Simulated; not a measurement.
# Bands by layer and vacuum level of the (111) face of fcc Ca (6-atom slab)

How far below the vacuum do the levels of the (111) face of fcc Ca (6-atom slab) lie, and where along the normal do they sit?

Program: an electronic-structure code. Level of theory: DFT, PBEsol, plane-wave PAW, default files, scalar-relativistic. Results are calculated unless marked as measured.

**1. The structure**

The cell holds 6 atoms: 6 Ca. Cell: a = 3.952 Å, b = 3.952 Å, c = 32.132 Å, α = 90.0°, β = 90.0°, γ = 60.0°. It derives from Ca. How the cell was made: stoichiometric; both faces alike. Regions: L1, 1 atom (1 Ca); L2, 1 atom (1 Ca); L3, 1 atom (1 Ca); rest, 3 atoms (3 Ca). Vacuum lies along c.

**2. Relaxing the atoms**

Levels and vacuum steps follow bond lengths, so the atoms are relaxed first. 2 atoms are held to stand for the bulk.

The input, input.yaml:

```yaml
crystal:
  lattice:
    - [3.951595536, 0.0, 0.0]
    - [1.975797768, 3.4221821196, 0.0]
    - [0.0, 0.0, 32.1323212217]
  atoms:
    - { symbol: Ca, position: [1.0, 0.0, 0.751029503] }
    - { symbol: Ca, position: [0.333333333, 0.333333333, 0.650617702] }
    - { symbol: Ca, position: [0.666666667, 0.666666667, 0.550205901] }
    - { symbol: Ca, position: [1.0, 0.0, 0.449794099] }
    - { symbol: Ca, position: [0.333333333, 0.333333333, 0.349382298] }
    - { symbol: Ca, position: [0.666666667, 0.666666667, 0.248970497] }
kpoints:
  mp_grid: { grid: [12, 12, 1] }
scf:
  occupations: { method: fermi_dirac, width: 0.05 }
  n_extra_bands: 8
hamiltonian:
  xc: pbesol
  pseudopotentials: { kind: paw }
output:
  forces: true
  write_potential: true
  volumetric_format: []
relax:
  f_tol: 0.03
  max_steps: 45
  constraints: [{ sites: [2, 3] }]
```

Command:

```sh
dft run input.yaml --threads 4 --pin off --max-ram 10240MiB --backend cpu --events-out ev --progress --plain --runs-dir out
```

Numbers of over 12 decimals in the logs are rounded to 6 here.

What it wrote:

```text
scf.n_extra_bands = 8 over 30 filled bands (N_el = 60.0): the run solves 38 bands
Engine: dft, aarch64-unknown-linux-gnu
Pseudopotentials: kind: paw
Pseudopotential: Ca, paw, valence charge 10, recommended cutoff 420 eV (normal), Ca.paw
Functional definition: PBEsol
  exchange = pbesol_x
  correlation = pbesol_c
Crystal: 6 atoms, lattice volume = 434.528 Å³
Basis set: ecut = 420 eV, 8603 PW (Γ), exchange–correlation on 54×54×432 points (8 copies of the dense FFT grid, shifted against one another)
Bands: 38, of which v1, the nominal top of the filled ones, is band 30 counted from 1 (29 counted from 0)
Symmetry: 12 space group operations
Space group: P-3m1 (ITA 164), of the structure as read, at distance tolerance 7.6e-5 Å
k-points: 19 of 144
Non-local potential: Ca, projectors of the file, l = 0: 3, l = 1: 2, l = 2: 2
PAW form: soft (Blöchl's): semilocal exchange-correlation on the pseudo side does not see the compensation charge
PAW frozen core: Ca, regenerated for the run's functional, and the local potential with it (the file was generated under x = pbe(κ = 0.804, μ = 0.219515), c = pbe(β = 0.066725))
PAW one-centre angular grid: Ca, 110 points (default); XC on 64 Gauss nodes
Initial density: superposition of atomic densities (neutral atoms: chi_scale 0, normalization atom), corrected by the library's trained network
Initial wavefunctions: pseudopotential atomic-orbital guess
Functional: x = pbesol(κ = 0.804, μ = 0.123457), c = pbesol(β = 0.046)
SCF iter   1: F=—  HF=-10761.540868 eV  |F-HF|=—  |Δ(HF+E_count)|=         —  Δρ=2.79e-3  dr2=1.90e0  ethr=1.77e-3  ⟨swp⟩=14.4  Hψ=4313  notcnv=0
preconditioner: auto → LDOS  [metal: Δε(μ)=0.017 eV  Ē_g=2.054 eV  σ=0.050 eV  W_gap=0.09  n_scr=62 (ndim 8)  ℏωp=6.2 eV  f_vac=0.354  D(μ)=10.55/eV (n_scr^D=86)  β→1.0]
SCF iter   2: F=—  HF=-10761.509168 eV  |F-HF|=—  |Δ(HF+E_count)|=   3.17e-2  Δρ=1.19e-3  dr2=7.08e-2  ethr=1.77e-3  ⟨swp⟩=2.0  Hψ=979  notcnv=0
SCF iter   3: F=—  HF=-10761.507154 eV  |F-HF|=—  |Δ(HF+E_count)|=   2.01e-3  Δρ=8.74e-4  dr2=1.50e-2  ethr=1.18e-4  ⟨swp⟩=3.3  Hψ=1353  notcnv=0
SCF iter   4: F=—  HF=-10761.506250 eV  |F-HF|=—  |Δ(HF+E_count)|=   9.04e-4  Δρ=1.93e-4  dr2=2.17e-4  ethr=2.51e-5  ⟨swp⟩=2.0  Hψ=947  notcnv=0
SCF iter   5: F=—  HF=-10761.506212 eV  |F-HF|=—  |Δ(HF+E_count)|=   3.75e-5  Δρ=6.14e-5  dr2=4.97e-5  ethr=3.61e-7  ⟨swp⟩=2.0  Hψ=1178  notcnv=0
SCF iter   6: F=-10761.506214 eV  HF=-10761.506215 eV  |F-HF|=1.15e-6  |Δ(HF+E_count)|=   3.22e-6  Δρ=1.38e-5  dr2=2.31e-6  ethr=3.75e-8  ⟨swp⟩=12.4  Hψ=6179  notcnv=0
SCF 1 converged in 6 iterations: F = -10761.506214 eV  dr2 = 2.31e-6
  greatest PAW one-centre occupation: 0.996 electrons in one spin orbital (limit 2), on the Ca atom at site 5 (counted from 0), in its partial waves of l = 0
relax step   1: F+E_penalty+E_count = -10761.50621432 eV  Δ(F+E_penalty+E_count) = +0.000e0 eV  max|allowed force component| = 1.629e-1 eV/Å  Δτ_max = 0.0000 Å  (6 SCF iters, dr2 threshold 2.25e-5 eV, accepted)
Initial density: handed on by an earlier stage of this run
Initial wavefunctions: those handed on with the density
iter 1 solved again at ethr=7.12e-4 eV; its pass at ethr=3.10e-3 eV (dr2=4.27e-1 eV) is discarded
SCF iter   1: F=—  HF=-10761.555624 eV  |F-HF|=—  |Δ(HF+E_count)|=         —  Δρ=2.07e-3  dr2=3.95e-1  ethr=7.12e-4  ⟨swp⟩=1.0  Hψ=3162  notcnv=0
preconditioner: auto → LDOS  [metal: Δε(μ)=0.016 eV  Ē_g=2.070 eV  σ=0.050 eV  W_gap=0.08  n_scr=62 (ndim 8)  ℏωp=6.2 eV  f_vac=0.364  D(μ)=8.29/eV (n_scr^D=36)  β→1.0]
SCF iter   2: F=—  HF=-10761.540257 eV  |F-HF|=—  |Δ(HF+E_count)|=   1.54e-2  Δρ=9.27e-4  dr2=1.34e-2  ethr=6.59e-4  ⟨swp⟩=2.2  Hψ=882  notcnv=0
SCF iter   3: F=—  HF=-10761.538875 eV  |F-HF|=—  |Δ(HF+E_count)|=   1.38e-3  Δρ=4.46e-4  dr2=2.20e-3  ethr=2.23e-5  ⟨swp⟩=2.0  Hψ=1307  notcnv=0
SCF iter   4: F=—  HF=-10761.538606 eV  |F-HF|=—  |Δ(HF+E_count)|=   2.69e-4  Δρ=9.85e-5  dr2=1.35e-4  ethr=3.66e-6  ⟨swp⟩=2.0  Hψ=996  notcnv=0
SCF iter   5: F=—  HF=-10761.538813 eV  |F-HF|=—  |Δ(HF+E_count)|=   2.07e-4  Δρ=4.08e-5  dr2=1.58e-5  ethr=2.25e-7  ⟨swp⟩=2.2  Hψ=1109  notcnv=0
SCF iter   6: F=-10761.538813 eV  HF=-10761.538813 eV  |F-HF|=7.31e-8  |Δ(HF+E_count)|=   4.87e-7  Δρ=8.09e-6  dr2=1.10e-6  ethr=2.76e-9  ⟨swp⟩=11.1  Hψ=5945  notcnv=0
SCF 2 converged in 6 iterations: F = -10761.538813 eV  dr2 = 1.10e-6
relax step   2: F+E_penalty+E_count = -10761.53881280 eV  Δ(F+E_penalty+E_count) = -3.260e-2 eV  max|allowed force component| = 1.037e-1 eV/Å  Δτ_max = 0.1468 Å  (6 SCF iters, dr2 threshold 1.66e-6 eV, accepted)
iter 1 solved again at ethr=5.12e-4 eV; its pass at ethr=3.10e-3 eV (dr2=3.07e-1 eV) is discarded
SCF iter   1: F=—  HF=-10761.568525 eV  |F-HF|=—  |Δ(HF+E_count)|=         —  Δρ=1.85e-3  dr2=2.83e-1  ethr=5.12e-4  ⟨swp⟩=1.0  Hψ=2980  notcnv=0
preconditioner: auto → LDOS  [metal: Δε(μ)=0.017 eV  Ē_g=2.082 eV  σ=0.050 eV  W_gap=0.08  n_scr=62 (ndim 8)  ℏωp=6.2 eV  f_vac=0.372  D(μ)=7.67/eV (n_scr^D=18)  β→1.0]
SCF iter   2: F=—  HF=-10761.555497 eV  |F-HF|=—  |Δ(HF+E_count)|=   1.30e-2  Δρ=8.70e-4  dr2=1.42e-2  ethr=4.71e-4  ⟨swp⟩=2.2  Hψ=898  notcnv=0
SCF iter   3: F=—  HF=-10761.554181 eV  |F-HF|=—  |Δ(HF+E_count)|=   1.32e-3  Δρ=3.77e-4  dr2=1.52e-3  ethr=2.37e-5  ⟨swp⟩=2.0  Hψ=1281  notcnv=0
SCF iter   4: F=—  HF=-10761.553979 eV  |F-HF|=—  |Δ(HF+E_count)|=   2.02e-4  Δρ=8.68e-5  dr2=1.01e-4  ethr=2.54e-6  ⟨swp⟩=2.0  Hψ=1043  notcnv=0
SCF iter   5: F=—  HF=-10761.553991 eV  |F-HF|=—  |Δ(HF+E_count)|=   1.21e-5  Δρ=3.33e-5  dr2=9.52e-6  ethr=1.68e-7  ⟨swp⟩=2.1  Hψ=1131  notcnv=0
SCF iter   6: F=—  HF=-10761.554214 eV  |F-HF|=—  |Δ(HF+E_count)|=   2.23e-4  Δρ=6.45e-6  dr2=7.95e-7  ethr=1.59e-8  ⟨swp⟩=2.1  Hψ=1216  notcnv=0
SCF iter   7: F=—  HF=-10761.554214 eV  |F-HF|=—  |Δ(HF+E_count)|=   2.17e-7  Δρ=5.11e-6  dr2=4.22e-7  ethr=1.67e-10  ⟨swp⟩=10.9  Hψ=4809  notcnv=0
SCF iter   8: F=-10761.554214 eV  HF=-10761.554214 eV  |F-HF|=5.36e-9  |Δ(HF+E_count)|=   2.45e-9  Δρ=1.67e-6  dr2=2.63e-8  ethr=1.67e-10  ⟨swp⟩=8.0  Hψ=4774  notcnv=0
SCF 3 converged in 8 iterations: F = -10761.554214 eV  dr2 = 2.63e-8
relax step   3: F+E_penalty+E_count = -10761.55421440 eV  Δ(F+E_penalty+E_count) = -1.540e-2 eV  max|allowed force component| = 3.457e-2 eV/Å  Δτ_max = 0.1288 Å  (8 SCF iters, accepted)
SCF iter   1: F=—  HF=-10761.557797 eV  |F-HF|=—  |Δ(HF+E_count)|=         —  Δρ=1.20e-3  dr2=2.84e-1  ethr=1.75e-3  ⟨swp⟩=4.3  Hψ=1804  notcnv=0
preconditioner: auto → LDOS  [metal: Δε(μ)=0.055 eV  Ē_g=2.083 eV  σ=0.050 eV  W_gap=0.26  n_scr=62 (ndim 8)  ℏωp=6.2 eV  f_vac=0.376  D(μ)=7.42/eV (n_scr^D=16)  β→1.0]
SCF iter   2: F=—  HF=-10761.557818 eV  |F-HF|=—  |Δ(HF+E_count)|=   2.14e-5  Δρ=7.14e-4  dr2=9.10e-2  ethr=4.73e-4  ⟨swp⟩=1.7  Hψ=918  notcnv=0
SCF iter   3: F=—  HF=-10761.556040 eV  |F-HF|=—  |Δ(HF+E_count)|=   1.78e-3  Δρ=2.17e-4  dr2=4.11e-3  ethr=1.52e-4  ⟨swp⟩=1.1  Hψ=724  notcnv=0
SCF iter   4: F=—  HF=-10761.556011 eV  |F-HF|=—  |Δ(HF+E_count)|=   2.96e-5  Δρ=1.84e-4  dr2=1.83e-4  ethr=6.85e-6  ⟨swp⟩=1.4  Hψ=734  notcnv=0
SCF iter   5: F=—  HF=-10761.555962 eV  |F-HF|=—  |Δ(HF+E_count)|=   4.83e-5  Δρ=3.25e-5  dr2=8.81e-5  ethr=3.05e-7  ⟨swp⟩=2.0  Hψ=1181  notcnv=0
SCF iter   6: F=—  HF=-10761.556182 eV  |F-HF|=—  |Δ(HF+E_count)|=   2.20e-4  Δρ=1.84e-5  dr2=2.94e-5  ethr=1.47e-7  ⟨swp⟩=1.4  Hψ=742  notcnv=0
SCF iter   7: F=—  HF=-10761.556181 eV  |F-HF|=—  |Δ(HF+E_count)|=   8.31e-7  Δρ=6.77e-6  dr2=7.10e-6  ethr=4.91e-8  ⟨swp⟩=1.0  Hψ=722  notcnv=0
SCF iter   8: F=—  HF=-10761.556181 eV  |F-HF|=—  |Δ(HF+E_count)|=   1.59e-7  Δρ=1.61e-6  dr2=2.60e-7  ethr=1.18e-8  ⟨swp⟩=1.1  Hψ=724  notcnv=0
SCF iter   9: F=-10761.556181 eV  HF=-10761.556181 eV  |F-HF|=8.57e-10  |Δ(HF+E_count)|=   1.13e-8  Δρ=5.14e-7  dr2=2.79e-9  ethr=1.67e-10  ⟨swp⟩=10.9  Hψ=4631  notcnv=0
SCF 4 converged in 9 iterations: F = -10761.556181 eV  dr2 = 2.79e-9
relax step   4: F+E_penalty+E_count = -10761.55618094 eV  Δ(F+E_penalty+E_count) = -1.967e-3 eV  max|allowed force component| = 2.758e-3 eV/Å  Δτ_max = 0.0753 Å  (9 SCF iters, accepted)
NSCF: frozen V_eff on 19 k-points
the band table was solved once a step of the walk had ended and its energy, with any forces and stress, was formed, with the checks that follow a solve (3554 applications of the Hamiltonian). They found nothing against the state; the energy, forces and stress were not computed again (output.eigenvalues in the input reference)
WARN: The output density's exchange-correlation potential varies sharply where the density is thin. Do not read a vacuum level from v_tot or v_xc, or from such a field of the output density. On a cell that repeats whose density bears no net charge and no dipole along the vacuum's axis use v_es (v_loc + v_h of the components); under efield.dipole_correction with no amplitude use v_es + v_field, which holds any externa [...]
SCF converged after 9 iterations
Free energy (F): -10761.556181 eV
Harris-Foulkes:  -10761.556181 eV  (|F-HF|=8.57e-10)
Internal energy: -10761.489025 eV  (E = F + TS)
E sigma→0 (E₀):  -10761.522603 eV
Entropy (-TS):   -0.067156 eV (-11.193 meV/atom)
Fermi energy:    1.745816 eV
--- Per-component energies (eV) ---
  E_band       = -1244.611283
  E_kinetic    = 1649.965649
  E_local      = -28607.112054  (includes V_loc(G=0)·N_el)
  E_nonlocal   = 388.146137
  E_hartree    = 13360.117839
  E_xc         = -803.932068
  E_vxc        = -1007.126569  (∫ρ·V_xc dr)
  E_paw        = -5020.194436  (= ΣΔE_a)
  E_vpaw       = -388.725246  (= ΣTr[D̂ρ^β])
  E_aug_tail   = -0.000034  (compensation charges beyond the density's cutoff)
  E_ewald      = 8270.807176
  E_core_change = 0.712766  (= ΣΔE_core)
  E_smearing   = -0.067156  (= −TS)
  E_closure    = -0.000000  (closes the sum)
  Σ components = -10761.556181   (vs F -10761.556181, Δ=0.00e0)
--- Forces (eV/Å), atoms counted from 1 ---
  atom   1  Ca    -0.00000000     0.00000000     0.00275770
  atom   2  Ca     0.00000000     0.00000000     0.00273634
  atom   3  Ca     0.00000000    -0.00000000    -0.12015439
  atom   4  Ca     0.00000000     0.00000000     0.12015439
  atom   5  Ca    -0.00000000    -0.00000000    -0.00273634
  atom   6  Ca    -0.00000000    -0.00000000    -0.00275770
  max |Σ_I F_I| component: 3.61e-18 eV/Å
--- Band table (eV; the first three rows and the last of 19) ---
  k-point 0: bands = [... 26 lower, -1.5190, -0.9301, -0.2043, 0.4552, 1.7418, 2.0262, 2.3789, 2.8720, ... 4 higher]
  k-point 1: bands = [... 26 lower, -1.4205, -0.8342, -0.1118, 0.5488, 1.7606, 2.0664, 2.4098, 2.8729, ... 4 higher]
  k-point 2: bands = [... 26 lower, -1.1320, -0.5549, 0.1552, 0.8152, 1.8129, 2.1742, 2.4885, 2.8568, ... 4 higher]
  k-point 18: bands = [... 26 lower, 1.5044, 1.5893, 1.6106, 1.6106, 1.8650, 1.9385, 1.9385, 2.2426, ... 4 higher]
--- Relaxed structure (4 steps of the walk, 4 accepted, 0 SCFs on fresh bases) ---
  F+E_penalty+E_count = -10761.55618094 eV   max|allowed force component| = 2.758e-3 eV/Å
  atoms:
    - { symbol: Ca, position: [1.0, 0, 0.740109] }
    - { symbol: Ca, position: [0.333333, 0.333333, 0.646204] }
    - { symbol: Ca, position: [0.666667, 0.666667, 0.550206] }
    - { symbol: Ca, position: [1.0, 0.0, 0.449794] }
    - { symbol: Ca, position: [0.333333, 0.333333, 0.353796] }
    - { symbol: Ca, position: [0.666667, 0.666667, 0.259891] }
```

Elapsed: 19 s, on 4 threads of Arm Neoverse V1, shared host; peak memory 0.84 GiB; 73 s of CPU time.

The steps of the relaxation:

| step | energy less that of the first step (eV) | largest force component (eV/Å) |
| --- | --- | --- |
| 1 | 0.0000 | 0.1629 |
| 2 | -0.0326 | 0.1037 |
| 3 | -0.0480 | 0.0346 |
| 4 | -0.0500 | 0.0028 |

Forces are held to the 12 operations that the run works with; a distortion that breaks them can't arise in this run.

The atoms that moved most (Å):

| atom | dx | dy | dz | length |
| --- | --- | --- | --- | --- |
| Ca6 | 0.000 | 0.000 | 0.351 | 0.351 |
| Ca1 | 0.000 | 0.000 | -0.351 | 0.351 |
| Ca5 | 0.000 | 0.000 | 0.142 | 0.142 |
| Ca2 | 0.000 | 0.000 | -0.142 | 0.142 |

The relaxed structure:

```xyz
6
Lattice="3.9516 0.0000 0.0000 1.9758 3.4222 0.0000 0.0000 0.0000 32.1323" Properties=species:S:1:pos:R:3
Ca    3.9516    0.0000   23.7814
Ca    1.9758    1.1407   20.7640
Ca    3.9516    2.2815   17.6794
Ca    3.9516    0.0000   14.4529
Ca    1.9758    1.1407   11.3683
Ca    3.9516    2.2815    8.3509
```

Numbers from this step:

- free energy: -10761.5562 eV
- energy at zero smearing: -10761.5226 eV
- smearing term TS: 0.06716 eV
- Fermi energy: 1.746 eV
- symmetry operations: 12
- work function, upper face: 2.876 eV
- work function, lower face: 2.876 eV

The relaxation ends 8.3 meV an atom lower, with a largest force component of 0.0028 eV/Å on the free atoms.

**3. Bands by layer**

The main run: bands along the zone's path, each state's share in the top and middle regions, the DOS and the planar potential.

The input, input.yaml:

```yaml
crystal:
  lattice:
    - [3.951595536, 0.0, 0.0]
    - [1.975797768, 3.4221821196, 0.0]
    - [0.0, 0.0, 32.1323212217]
  atoms:
    - { symbol: Ca, position: [1.0, 0.0, 0.7401085155] }
    - { symbol: Ca, position: [0.3333333333, 0.3333333333, 0.6462043009] }
    - { symbol: Ca, position: [0.6666666667, 0.6666666667, 0.550205901] }
    - { symbol: Ca, position: [1.0, 0.0, 0.449794099] }
    - { symbol: Ca, position: [0.3333333333, 0.3333333333, 0.3537956991] }
    - { symbol: Ca, position: [0.6666666667, 0.6666666667, 0.2598914845] }
kpoints:
  mp_grid: { grid: [12, 12, 1] }
scf:
  occupations: { method: fermi_dirac, width: 0.05 }
  n_extra_bands: 14
hamiltonian:
  xc: pbesol
  pseudopotentials: { kind: paw }
output:
  forces: true
  write_potential: true
  volumetric_format: []
  efg: { contact_densities: true }
  dos:
    projected: true
    de: 0.05
    e_range: [-30, 12]
    method: { smearing: { sigma: 0.15, scheme: gaussian } }
  eigenstates:
    kpoints:
      - [-0.33333333, 0.33333333, 0.0]
      - [-0.36666667, 0.31666667, 0.0]
      - [-0.4, 0.3, 0.0]
      - [-0.43333333, 0.28333333, 0.0]
      - [-0.46666667, 0.26666667, 0.0]
      - [0.5, 0.25, 0.0]
      # [... 40 more points ...]
      - [-0.36666667, 0.26666667, 0.0]
      - [-0.35, 0.3, 0.0]
    e_range: [-8.0, 4.0]
    unfold:
      supercell_matrix: [[1, 0, 0], [0, 1, 0], [0, 0, 1]]
      layers:
        axis: 3
        edges: [0.135406, 0.306843, 0.453048, 0.546952, 0.693156, 0.864594]
```

What it wrote:

```text
[...]
Crystal: 6 atoms, lattice volume = 434.528 Å³
Basis set: ecut = 420 eV, 8603 PW (Γ), exchange–correlation on 54×54×432 points (8 copies of the dense FFT grid, shifted against one another)
Bands: 44, of which v1, the nominal top of the filled ones, is band 30 counted from 1 (29 counted from 0)
Symmetry: 12 space group operations
[...]
k-points: 19 of 144
[...]
SCF iter   1: F=—  HF=-10761.575704 eV  |F-HF|=—  |Δ(HF+E_count)|=         —  Δρ=2.47e-3  dr2=1.03e0  ethr=1.77e-3  ⟨swp⟩=14.0  Hψ=5237  notcnv=0  defer=9
[...]
SCF iter   8: F=-10761.556181 eV  HF=-10761.556181 eV  |F-HF|=1.26e-8  |Δ(HF+E_count)|=   3.01e-8  Δρ=1.52e-6  dr2=2.86e-8  ethr=1.67e-10  ⟨swp⟩=9.4  Hψ=4491  notcnv=0
SCF 1 converged in 8 iterations: F = -10761.556181 eV  dr2 = 2.86e-8
[...]
NSCF: frozen V_eff on 48 k-points
[...]
SCF converged after 8 iterations
Free energy (F): -10761.556181 eV
[...]
Internal energy: -10761.489025 eV  (E = F + TS)
E sigma→0 (E₀):  -10761.522603 eV
Entropy (-TS):   -0.067156 eV (-11.193 meV/atom)
Fermi energy:    1.745638 eV
[...]
--- Forces (eV/Å), atoms counted from 1 ---
  atom   1  Ca     0.00000000     0.00000000     0.00274967
  atom   2  Ca     0.00000000     0.00000000     0.00279004
  atom   3  Ca    -0.00000000    -0.00000000    -0.12019200
  atom   4  Ca    -0.00000000     0.00000000     0.12019200
  atom   5  Ca     0.00000000     0.00000000    -0.00279004
  atom   6  Ca    -0.00000000    -0.00000000    -0.00274967
  max |Σ_I F_I| component: 3.47e-18 eV/Å
--- PAW observables at the nuclei: V_zz in 10²¹ V/m², potentials from the cell's mean, atoms counted from 1 ---
  atom   1  Ca V_zz =    +2.295140   η = 0.0000   by run symmetry: allowed
            electrostatic potential = -2205.756839 V   contact ρ = 41146.845891 e/Å³
  atom   2  Ca V_zz =    +0.943339   η = 0.0000   by run symmetry: allowed
            electrostatic potential = -2206.253168 V   contact ρ = 41145.810322 e/Å³
  atom   3  Ca V_zz =    +0.654052   η = 0.0000   by run symmetry: allowed
            electrostatic potential = -2206.138304 V   contact ρ = 41145.677429 e/Å³
  atom   4  Ca V_zz =    +0.654052   η = 0.0000   by run symmetry: allowed
            electrostatic potential = -2206.138304 V   contact ρ = 41145.677429 e/Å³
  atom   5  Ca V_zz =    +0.943339   η = 0.0000   by run symmetry: allowed
            electrostatic potential = -2206.253168 V   contact ρ = 41145.810322 e/Å³
  atom   6  Ca V_zz =    +2.295140   η = 0.0000   by run symmetry: allowed
            electrostatic potential = -2205.756839 V   contact ρ = 41146.845891 e/Å³
--- Band table (eV; the first three rows and the last of 19) ---
  k-point 0: bands = [... 26 lower, -1.5192, -0.9303, -0.2045, 0.4550, 1.7417, 2.0260, 2.3787, 2.8718, ... 10 higher]
  k-point 1: bands = [... 26 lower, -1.4207, -0.8344, -0.1120, 0.5486, 1.7604, 2.0662, 2.4096, 2.8727, ... 10 higher]
  k-point 2: bands = [... 26 lower, -1.1322, -0.5551, 0.1550, 0.8150, 1.8127, 2.1741, 2.4883, 2.8566, ... 10 higher]
  k-point 18: bands = [... 26 lower, 1.5042, 1.5892, 1.6105, 1.6105, 1.8648, 1.9383, 1.9383, 2.2424, ... 10 higher]
```

It took 18 s on 4 threads; peak memory 1 GiB.

In the SCF lines HF is the Harris–Foulkes energy and dr2 the Hartree energy of the density residual, in eV; the loop may stop once dr2 is under the threshold and the program's other checks hold. Hψ counts applications of the Hamiltonian.

Numbers from this step:

```
zero of energy                                 : Fermi level
share of occupied states in no projected shell : 0.0623 of the occupied states in the window
DOS at the Fermi level                         : 8.322 states/eV/cell
```

(Continued in part 2 of 2.)

[Logs are printed without paths, hosts, clocks, repeated set-up lines and the standing remarks that a program may print on its own settings, such as how far it seeks lower states.]

[Hosts, paths, dates, database ids (printed as entryN), source tags and the programs' standing remarks are cut or masked in the printed files.]

[Maps of the electrostatic potential energy from the program leave out the sawtooth potential of an applied field or a dipole correction, so their vacuum need not be flat; work functions include it.]
